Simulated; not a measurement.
## Starting-point dependence of the GW gap of PPbS3 (P2_1/c)

One-shot GW is not self-consistent; how far does the start matter for PPbS3 (P2_1/c)?

Calculated with an electronic-structure code; G0W0 on several functionals, plane waves, PAW.

This is a report of a sequence of runs, with most program output left out.

In doubt: masses and optical values from hybrid runs of this build are listed as unsure (steps 3, 4), which bears on the screening that GW takes from such a start.

### Step 1. Set-up

Symmetry: P2_1/c, No. 14, monoclinic system. Conventional cell: a = 6.720 Å, b = 7.542 Å, c = 11.402 Å, α = 90.00°, β = 124.42°, γ = 90.00°. Nearest to P lie 3 S at 2.02 to 2.03 Å and 1 P at 2.23 Å. Nearest to Pb lie 8 S at 3.01 to 3.22 Å. Nearest to S lie 1 P at 2.02 Å and 3 Pb at 3.13 to 3.22 Å. Nearest to S lie 1 P at 2.03 Å and 3 Pb at 3.05 to 3.19 Å. Nearest to S lie 1 P at 2.02 Å and 2 Pb at 3.01 to 3.04 Å. Farther neighbours and most contacts between anions are not listed.

The cell and positions are those that the Materials Project relaxed with its own functionals (PBE, PBE+U or r2SCAN), kept fixed. Spin-orbit coupling is left out unless a step names it. The default PAW set here is soft_2. Its files were made with PBE.

### Step 2. G0W0 on LDA

G0W0 replaces the xc potential by the self-energy, built once from these orbitals. Only a window of levels is corrected, while the sums run over the empty bands that the input names.

This step: G0W0 on LDA, plane waves, PAW.

The input, input.yaml:

```yaml
crystal:
  lattice:
    - [6.7201288317, 0.0, 0.0]
    - [0.0, 7.54168117, 0.0]
    - [-6.4445218151, 0.0, 9.405765524]
  atoms:
    - { symbol: P, position: [0.37214592, 0.39146235, 0.93454498] }
    - { symbol: P, position: [0.37214592, 0.10853765, 0.43454498] }
    - { symbol: P, position: [0.62785408, 0.60853765, 0.06545502] }
    - { symbol: P, position: [0.62785408, 0.89146235, 0.56545502] }
    - { symbol: Pb, position: [0.28345885, 0.87921129, 0.74889523] }
    - { symbol: Pb, position: [0.71654115, 0.37921129, 0.75110477] }
    - { symbol: Pb, position: [0.71654115, 0.12078871, 0.25110477] }
    - { symbol: Pb, position: [0.28345885, 0.62078871, 0.24889523] }
    - { symbol: S, position: [0.77680233, 0.80977658, 0.46243223] }
    - { symbol: S, position: [0.41051231, 0.79992893, 0.05934958] }
    - { symbol: S, position: [0.41051231, 0.70007107, 0.55934958] }
    - { symbol: S, position: [0.22319767, 0.30977658, 0.03756777] }
    - { symbol: S, position: [0.1348319, 0.49586517, 0.74069272] }
    - { symbol: S, position: [0.1348319, 0.00413483, 0.24069272] }
    - { symbol: S, position: [0.58948769, 0.20007107, 0.94065042] }
    - { symbol: S, position: [0.22319767, 0.19022342, 0.53756777] }
    - { symbol: S, position: [0.8651681, 0.50413483, 0.25930728] }
    - { symbol: S, position: [0.58948769, 0.29992893, 0.44065042] }
    - { symbol: S, position: [0.8651681, 0.99586517, 0.75930728] }
    - { symbol: S, position: [0.77680233, 0.69022342, 0.96243223] }
kpoints:
  mp_grid: { grid: [2, 2, 2] }
hamiltonian:
  xc: lda
scf:
  occupations: { method: fixed }
gw:
  n_empty_bands: 429
  ecut_chi: 54
  qp_bands: [v4, c4]
  qp_kpoints: band_edges
  screening: { model: contour_deformation }
```

Started as:

```bash
dft run input.yaml --threads 24 --pin off --max-ram 82944MiB --backend cuda --events-out ev --progress --plain --runs-dir out --devices 1 --max-vram 78GiB
```

It took 6.7 s on 1 × NVIDIA GB200 (shared by 2 runs) with 24 threads of Arm Neoverse V2, shared host; peak memory 2.4 GiB.

Numbers from this step:

```yaml
bands_summed: 503
rpa_eps_infinity_on_this_mesh_eigenvalues: 7.638, 7.951, 8.192
plane_waves_in_the_screening_matrix: 423
q_points_in_the_mesh: 8
g0w0_gap_on_the_mesh: 3.036 eV
k_of_the_valence_top: 0, -0.5, 0
k_of_the_conduction_bottom: -0.5, 0, 0
starting_gap_on_the_mesh: 2.249 eV
z_at_the_valence_top: 0.7500
z_at_the_conduction_bottom: 0.7809
least_direct_g0w0_gap_on_the_computed_points: 3.064 eV
```

The gap on the mesh goes from 2.25 eV to 3.04 eV, a correction of +0.79 eV. Between the two edge states, bare exchange in place of the xc potential would open the gap by 6.22 eV, and correlation takes back 5.43 eV.

### Step 3. G0W0 on HSE06

One-shot GW remembers its start. Another functional's orbitals and levels show by how much.

This step: G0W0 on HSE06, plane waves, PAW.

Edit input.yaml of step 2 so:

```diff
@@ -29,3 +29,3 @@
 hamiltonian:
-  xc: lda
+  xc: hse06
 scf:
```

Elapsed: 37 s, on 1 × NVIDIA GB200 (shared by 2 runs) with 24 threads; peak memory 3.1 GiB.

This step gave:

```
bands summed                                 : 503
RPA ε∞ on this mesh (eigenvalues)            : 5.618, 5.833, 5.948
plane waves in the screening matrix          : 423
q-points in the mesh                         : 8
G0W0 gap on the mesh                         : 3.425 eV
k of the valence top                         : 0, -0.5, 0
k of the conduction bottom                   : -0.5, 0, 0
starting gap on the mesh                     : 3.165 eV
Z at the valence top                         : 0.7857
Z at the conduction bottom                   : 0.8110
least direct G0W0 gap on the computed points : 3.462 eV
```

Against the run with 2×2×2 mesh, 429 empty bands, screening to 54 eV on LDA, the gap moves by +0.39 eV, while the start moved by +0.92 eV.

### Step 4. G0W0 on PBE0

This step: G0W0 on PBE0, plane waves, PAW.

Edit input.yaml of step 3 so:

```diff
@@ -29,3 +29,3 @@
 hamiltonian:
-  xc: hse06
+  xc: pbe0
 scf:
```

The job ended after 46 s (1 × NVIDIA GB200 (shared by 2 runs) with 24 threads; peak memory 3 GiB).

This step gave:

| Item | Value |
| --- | --- |
| bands summed | 503 |
| RPA ε∞ on this mesh (eigenvalues) | 5.088, 5.269, 5.368 |
| plane waves in the screening matrix | 423 |
| G0W0 gap on the mesh | 3.610 eV |
| k of the valence top | 0, -0.5, 0 |
| k of the conduction bottom | -0.5, 0, 0 |
| starting gap on the mesh | 3.847 eV |
| least direct G0W0 gap on the computed points | 3.646 eV |

Against the run with 2×2×2 mesh, 429 empty bands, screening to 54 eV on HSE06, the gap moves by +0.19 eV, while the start moved by +0.68 eV.

### Step 5. Side by side

All on the 2×2×2 mesh with 429 empty bands and screening to 54 eV. Times are wall times on 1 × NVIDIA GB200 (shared by 2 runs) with 24 threads of Arm Neoverse V2, shared host, good to a factor of about two.

| start | starting gap (eV) | shift (eV) | G0W0 gap (eV) | RPA ε∞ (harmonic mean) | Z (valence, conduction) | time |
| --- | --- | --- | --- | --- | --- | --- |
| LDA | 2.25 | +0.79 | 3.04 | 7.92 | 0.75, 0.78 | 6.7 s |
| HSE06 | 3.16 | +0.26 | 3.42 | 5.80 | 0.79, 0.81 | 37 s |
| PBE0 | 3.85 | −0.24 | 3.61 | 5.24 | 0.80, 0.82 | 46 s |

The parts of the quasiparticle energy at the two band edges (eV; QP = start + Σx + Σc − Vxc):

| run | edge | start | Σx | Σc | Vxc | Z | QP |
| --- | --- | --- | --- | --- | --- | --- | --- |
| LDA | valence top | 5.20 | -17.55 | 2.17 | -15.39 | 0.75 | 5.21 |
| LDA | conduction bottom | 7.45 | -8.76 | -3.27 | -12.83 | 0.78 | 8.25 |
| HSE06 | valence top | 4.91 | -17.65 | 1.99 | -15.85 | 0.79 | 5.10 |
| HSE06 | conduction bottom | 8.08 | -8.22 | -3.14 | -11.81 | 0.81 | 8.53 |
| PBE0 | valence top | 4.55 | -17.66 | 1.89 | -16.23 | 0.80 | 5.01 |
| PBE0 | conduction bottom | 8.40 | -8.17 | -3.06 | -11.45 | 0.82 | 8.62 |

For a hybrid start, Vxc holds its share of exact exchange.

### Step 6. Results

| Item | Value |
| --- | --- |
| G0W0@LDA | 3.04 eV (start 2.25 eV) |
| G0W0@HSE06 | 3.42 eV (start 3.16 eV) |
| G0W0@PBE0 | 3.61 eV (start 3.85 eV) |
| known limits | not at the basis limit; no spin-orbit coupling; coarse k mesh |

What this shows: The starting gaps span 1.60 eV and the G0W0 gaps 0.57 eV. Between LDA and PBE0, 0.57 eV of the 1.60 eV survives, 36 %. PBE0 screens less than LDA (ε∞ 5.24 against 7.92). Of the 0.57 eV by which its G0W0 gap is higher, the correlation part gives +0.49 eV, and exchange with the one-particle terms, which follow the orbitals, +0.09 eV. On PBE0 the correction is negative: that start lies above its own G0W0 value. The smallest correction, −0.24 eV, is on PBE0, the start nearest to reproducing itself, though another is as near within the errors. Bands and cutoff are finite, so the gap is not at the basis limit. The miss can reach some tenths of an eV and take either sign; the mesh is an error of its own. The 2×2×2 mesh is coarse for this cell (its supercell is 13 Å along the shortest edge). The RPA ε∞ on it, from the LDA start, is 7.64, 7.95 and 8.19; such meshes misread the long-range screening, most where the gap is narrow. The program warns that the mesh is coarse for exact exchange, which bears on the hybrid start's gap. Where an edge is built on 6p states of lead, bismuth or thallium, scalar-relativistic gaps usually stand too wide, by a few tenths to over one eV. The many-body steps are scalar-relativistic: spin-orbit coupling is not in them.

[Paths, hosts, dates, memory and timing lines, banners, echoed tables and standing remarks are left out of the program output.]

[Logs are printed without paths, hosts, clocks, repeated set-up lines and the standing remarks that a program may print on its own settings, such as how far it seeks lower states.]

[Runs of the session that timed out or met a known fault of the program may be left out.]

[Cells called generated may have been cut or substituted from an entry of the Crystallography Open Database or the Materials Project.]

[Hosts, paths, dates, database ids (printed as entryN), source tags and the programs' standing remarks are cut or masked in the printed files.]
